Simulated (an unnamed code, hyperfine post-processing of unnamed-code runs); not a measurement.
# LiCoPO4: paramagnetic NMR shifts

Aim: the shifts that the unpaired electrons of Co give to the NMR lines of 7Li, 31P and 17O in LiCoPO4 at 320 K.

Method: DFT, PBEsol+U, plane-wave PAW, default files (PAW set soft_2), collinear spin, scalar-relativistic, in the unnamed code.

Report form: the programs' logs are mostly left out.

## Step 1: Set-up

The cell holds 28 atoms: 4 Co, 4 P, 16 O and 4 Li. Cell: a = 5.113 Å, b = 8.492 Å, c = 8.658 Å, α = 72.2°, β = 90.0°, γ = 90.0°.

The cell is a computed entry of the Materials Project; it need not be the form that is stable at ambient conditions. The atoms were relaxed beforehand at this level of theory at fixed cell, with all moments parallel.

## Step 2: The ferromagnetic state

With all Co moments parallel, the spin density at each nucleus is that of the fully magnetised paramagnet. A Hubbard U holds the open shell closer to the ion than the plain functional does, which changes how much spin reaches the ligands.

input.yaml reads:

```yaml
crystal:
  lattice:
    - [5.1130940047, 0.0, 0.0]
    - [0.0003634206, 8.4924866277, 0.0]
    - [0.0007741954, 2.6537333266, 8.2414364131]
  atoms:
    - { symbol: Co, position: [0.81765035, 0.6456757744, 0.7424768945], spin: 3.0 }
    - { symbol: Co, position: [0.6833292625, 0.0190714059, 0.2481287194], spin: 3.0 }
    - { symbol: Co, position: [0.1823545043, 0.1456690599, 0.7424860829], spin: 3.0 }
    - { symbol: Co, position: [0.316714398, 0.5190591898, 0.2481209681], spin: 3.0 }
    - { symbol: P, position: [0.1924096911, 0.1459317128, 0.3690254813] }
    - { symbol: P, position: [0.8076123806, 0.6459377831, 0.3690195887] }
    - { symbol: P, position: [0.690367872, 0.2615634168, 0.8646948013] }
    - { symbol: P, position: [0.3096101914, 0.7615548964, 0.8647037109] }
[... 16 atom lines left out ...]
    - { symbol: Li, position: [0.6836771772, 0.2569030936, 0.4951791239] }
    - { symbol: Li, position: [0.3163399573, 0.7569013253, 0.495189261] }
    - { symbol: Li, position: [0.1780924739, 0.3871271725, 0.9860456408] }
    - { symbol: Li, position: [0.8218641915, 0.8871462382, 0.9860460262] }
magnetization:
  spin_polarized: true
kpoints:
  mp_grid: { grid: [4, 3, 3] }
scf:
  lower_state_search: "off"
  occupations: { method: fermi_dirac, width: 0.02 }
hamiltonian:
  xc: pbesol
  hubbard: [{ species: Co, l: d, u_eff: 3.3 }]
output:
  efg:
    contact_densities: true
    quadrupole_moments_barn: { Co: 0.42, O: -0.02558, Li: -0.0401 }
  forces: false
  write_density: true
  write_potential: true
  elf: true
  volumetric_format: npy
```

Started as:

```
$ dft run input.yaml --threads 4 --pin off --max-ram 16384MiB --backend cpu --events-out ev --progress --plain --runs-dir out
```

It took 34 s on 4 threads of AMD EPYC 9R45, shared host; peak memory 2.4 GiB; 2.2 min of CPU time.

The cell holds 12.00 μB on 4 Co, so S = 1.50. The contact field is B = (2μ₀/3) μB ρ_s, 7.769 T for 1 e/Å³, and A_iso = γB/(2πS) sums over all ions. The valence part leaves out the polarisation of the shells that the files keep in the core (H has none; for Li and Na most or all inner electrons count as valence):

| site | atom | atoms in cell | links to Co | field (T) | valence part (T) | A_iso (MHz) |
| --- | --- | --- | --- | --- | --- | --- |
| Li(1) | 25 | 2 | 4 Co through links of 106 to 114° (4) | 0.0356 | 0.0356 | 0.393 |
| Li(2) | 27 | 2 | 3 Co through links of 94° (2) and 105 to 113° (2) | 0.0382 | 0.0377 | 0.421 |
| P(1) | 5 | 2 | 4 Co through links of 118 to 124° (3) and 134° (1) | 1.10 | 1.09 | 12.7 |
| P(2) | 7 | 2 | 4 Co through links of 115 to 120° (2), 129° (1) and 142° (1) | 1.66 | 1.63 | 19.1 |
| O(1) | 9 | 2 | bonded to 1 Co at 1.97 Å | 3.67 | 4.24 | -14.1 |
| O(2) | 11 | 2 | bonded to 1 Co at 1.98 Å | 2.78 | 3.33 | -10.7 |
| O(3) | 13 | 2 | bonded to 1 Co at 1.96 Å | 3.18 | 3.76 | -12.2 |
| O(4) | 15 | 2 | bonded to 1 Co at 1.99 Å | 3.15 | 3.80 | -12.1 |
| O(5) | 17 | 2 | bonded to 1 Co at 1.99 Å | 2.79 | 3.41 | -10.7 |
| O(6) | 19 | 2 | bonded to 1 Co at 1.99 Å | 2.67 | 3.25 | -10.3 |
| O(7) | 21 | 2 | bonded to 1 Co at 1.98 Å | 2.65 | 3.27 | -10.2 |
| O(8) | 23 | 2 | bonded to 1 Co at 1.96 Å | 3.00 | 3.56 | -11.6 |

Spin density in the bc plane at fractional x = 0.178, with atoms of Co and P and O and Li within 0.2 Å of it.

Ten even steps from '_' (0.0 e/Å³) to '@' (6.4 e/Å³), each cell a mean:
```
________________________________________________
________________________________________________
________________________________________________
________________________________________________
____..::..______________________________________
____--@@++______________________________________
____..##**..____________________________________
______....______________________________________
________________________________________________
________________________________________________
________________________________________________
________________________________________________
________________________________________________
________________________________________________
________________________________________________
________________________________________________
________________________________________________
________________________________________________
________________________________________________
________________________________________________
________________________________________________
________________________________________________
________________________________________________
________________________________________________
```
Columns run along b (8.5 Å), rows up along c (8.7 Å). Atoms in or near the plane, at fractional coordinates: Co at (0.15, 0.74), P at (0.15, 0.37), O at (0.72, 0.72), O at (0.92, 0.89), Li at (0.39, 0.99).

## Step 3: Reversing single moments

Above the ordering point the moments are not free: their couplings set the Weiss constant, which scales every shift. Reversing one ion measures these couplings, and shows at once how much of each shift that ion sends.

Changes to input.yaml since step 2:

```diff
@@ -6,6 +6,6 @@
   atoms:
-    - { symbol: Co, position: [0.81765035, 0.6456757744, 0.7424768945], spin: 3.0 }
-    - { symbol: Co, position: [0.6833292625, 0.0190714059, 0.2481287194], spin: 3.0 }
-    - { symbol: Co, position: [0.1823545043, 0.1456690599, 0.7424860829], spin: 3.0 }
-    - { symbol: Co, position: [0.316714398, 0.5190591898, 0.2481209681], spin: 3.0 }
+    - { symbol: Co, position: [0.81765035, 0.6456757744, 0.7424768945], spin: -2.5 }
+    - { symbol: Co, position: [0.6833292625, 0.0190714059, 0.2481287194], spin: 2.5 }
+    - { symbol: Co, position: [0.1823545043, 0.1456690599, 0.7424860829], spin: 2.5 }
+    - { symbol: Co, position: [0.316714398, 0.5190591898, 0.2481209681], spin: 2.5 }
     - { symbol: P, position: [0.1924096911, 0.1459317128, 0.3690254813] }
@@ -49,5 +49 @@
   forces: false
-  write_density: true
-  write_potential: true
-  elf: true
-  volumetric_format: npy
```

Wall time 30 s (4 threads); peak memory 2.4 GiB.

The parallel state has -33127.2614 eV at zero smearing. Each flip reverses one ion with all its periodic images. It gives an energy and, by half the change of the contact field, the share of that set of ions in each shift at 320 K (ppm; atoms of one site can get unlike shares):

| atom reversed | energy (eV) | change (meV) | Li(1) | Li(2) | P(1) | P(2) | O(1) | O(2) | O(3) |
| --- | --- | --- | --- | --- | --- | --- | --- | --- | --- |
| Co1 | -33127.2639 | -2.5 | 7.0 / 26 | 12 / 111 | 6.6 / 1610 | 1390 / 2040 | 204 / 603 | -6.9 / 26 | 0.6 / 10400 |
| Co2 | -33127.2655 | -4.1 | -6.1 / 98 | -3.2 / 14 | 605 / 1640 | 5.1 / 2370 | 18 / 12000 | 123 / 9570 | 289 / 448 |
| Co3 | -33127.2639 | -2.5 | 7.1 / 26 | 12 / 111 | 6.7 / 1610 | 1390 / 2040 | 205 / 603 | -6.9 / 26 | 0.7 / 10400 |

In mean-field theory Θ = ΔE (S + 1) / (6 S k_B), as a plain mean over the flips, not weighted by how often each ion occurs: Θ = -10 K. Couplings between an ion and its own images are missing, but in this cell they lie beyond the nearest magnetic neighbours. Θ = 0 is used for the shifts.

## Step 4: Cost against result

Spin transfer to the ligands hangs on how far the functional delocalises the open shell, so other levels show how much the fields depend on it.

Contact fields (T) with all moments parallel; times on 4 threads of AMD EPYC 9R45, shared host. Each level takes the cutoff that its files ask for.

| level | moment (μB) | time | Li(1) | Li(2) | P(1) | P(2) | O(1) | O(2) |
| --- | --- | --- | --- | --- | --- | --- | --- | --- |
| PBEsol +U Co 3.3 eV | 12.00 | 34 s | 0.0356 | 0.0382 | 1.10 | 1.66 | 3.67 | 2.78 |
| r2SCAN | 12.00 | 60 s | 0.0249 | 0.0285 | 0.914 | 1.53 | 4.69 | 3.69 |
| LDA +U Co 3 eV | 12.00 | 26 s | 0.0353 | 0.0397 | 0.893 | 1.49 | 3.72 | 2.76 |

## Step 5: From fields to shifts

The shift is δ = B · g μB (S + 1) / (3 k_B (T − Θ)) with g = 2; at 320 K and Θ = 0 K one tesla gives 3499 ppm. The anisotropy is a sum over point dipoles on the Co ions, scaled alike; on atoms bound to Co, spin in their own p shell adds an anisotropy that this leaves out.

| site | nucleus | δ_iso (ppm) | with the calculated Θ | reduced anisotropy (ppm) | asymmetry |
| --- | --- | --- | --- | --- | --- |
| Li(1) | 7Li | 125 | 121 | 369 | 0.65 |
| Li(2) | 7Li | 134 | 130 | 620 | 0.89 |
| P(1) | 31P | 3860 | 3750 | -306 | 0.37 |
| P(2) | 31P | 5800 | 5630 | 269 | 0.89 |
| O(1) | 17O | 12800 | 12500 | 2650 | 0.13 |
| O(2) | 17O | 9710 | 9420 | 2540 | 0.07 |
| O(3) | 17O | 11100 | 10800 | 2590 | 0.19 |
| O(4) | 17O | 11000 | 10700 | 2380 | 0.16 |
| O(5) | 17O | 9750 | 9460 | 2460 | 0.13 |
| O(6) | 17O | 9330 | 9050 | 2350 | 0.07 |
| O(7) | 17O | 9260 | 8980 | 2480 | 0.03 |
| O(8) | 17O | 10500 | 10200 | 2440 | 0.14 |

The reduced anisotropy is δ_zz − δ_iso, with zz the principal value farthest from δ_iso. The Weiss constant adds its own doubt: exchange couplings from semilocal functionals with a U can miss even their sign, and a Θ lower by 100 K would lower every shift by 24 %.

## Step 6: A run that failed

One trial run was spoilt on purpose (a keyword of another program).

Changes to input.yaml since step 3:

```diff
@@ -6,6 +6,6 @@
   atoms:
-    - { symbol: Co, position: [0.81765035, 0.6456757744, 0.7424768945], spin: -2.5 }
-    - { symbol: Co, position: [0.6833292625, 0.0190714059, 0.2481287194], spin: 2.5 }
-    - { symbol: Co, position: [0.1823545043, 0.1456690599, 0.7424860829], spin: 2.5 }
-    - { symbol: Co, position: [0.316714398, 0.5190591898, 0.2481209681], spin: 2.5 }
+    - { symbol: Co, position: [0.81765035, 0.6456757744, 0.7424768945], spin: 3.0 }
+    - { symbol: Co, position: [0.6833292625, 0.0190714059, 0.2481287194], spin: 3.0 }
+    - { symbol: Co, position: [0.1823545043, 0.1456690599, 0.7424860829], spin: 3.0 }
+    - { symbol: Co, position: [0.316714398, 0.5190591898, 0.2481209681], spin: 3.0 }
     - { symbol: P, position: [0.1924096911, 0.1459317128, 0.3690254813] }
@@ -41,2 +41,4 @@
   occupations: { method: fermi_dirac, width: 0.02 }
+  mixing_beta: 400
+  max_iter: 100
 hamiltonian:
@@ -48,2 +50,2 @@
     quadrupole_moments_barn: { Co: 0.42, O: -0.02558, Li: -0.0401 }
-  forces: false
+  forces: true
```

The job ended after 0.02 s (4 threads; peak memory 0.038 GiB).

The program refused it. It gives no fields.

## Step 7: Outcome

```json
{"spin of Co": "1.50", "Weiss constant, mean field (rough, not used)": "-10 K", "7Li contact shift at 320 K, Θ = 0 K": "125, 134 ppm", "31P contact shift at 320 K, Θ = 0 K": "3860, 5800 ppm", "17O contact shift at 320 K, Θ = 0 K": "12800, 9710, 11100, 11000, 9750, 9330, 9260, 10500 ppm"}
```

At 320 K the Co moments shift 7Li on Li(1) by 125 ppm, 7Li on Li(2) by 134 ppm, 31P on P(1) by 3860 ppm, 31P on P(2) by 5800 ppm, 17O on O(1) by 12800 ppm and 17O on O(2) by 9710 ppm, scaled with a pure Curie law. No measured Weiss constant is at hand, and the one from single flips is too rough to scale with, so the shifts are given for a pure Curie law; each 30 K of Θ would move them by about 9 %. The calculated Θ of -10 K would multiply them by 0.97. Over the levels shown that keep the moment, the field at Li(1) runs from 0.0249 T (r2SCAN) to 0.0356 T (PBEsol +U Co 3.3 eV). All this holds only well above the ordering temperature and the strongest exchange, neither of which is computed. The orbital (chemical) shift and the pseudocontact shift from g anisotropy are not included. The moment is taken as spin only; Co in this state can carry an orbital part, which raises the real effective moment. For anions bound to the magnetic ion the point-dipole anisotropy lacks the spin in their own p orbitals, and their lines are broad and relax fast. The dipole sum is for a spherical crystallite; bulk susceptibility, which broadens real lines, and quadrupolar couplings are left out.

[Logs are printed without paths, hosts, clocks, repeated set-up lines and the standing remarks that a program may print on its own settings, such as how far it seeks lower states.]

[Hosts, paths, dates, database ids (printed as entryN), source tags and the programs' standing remarks are cut or masked in the printed files.]
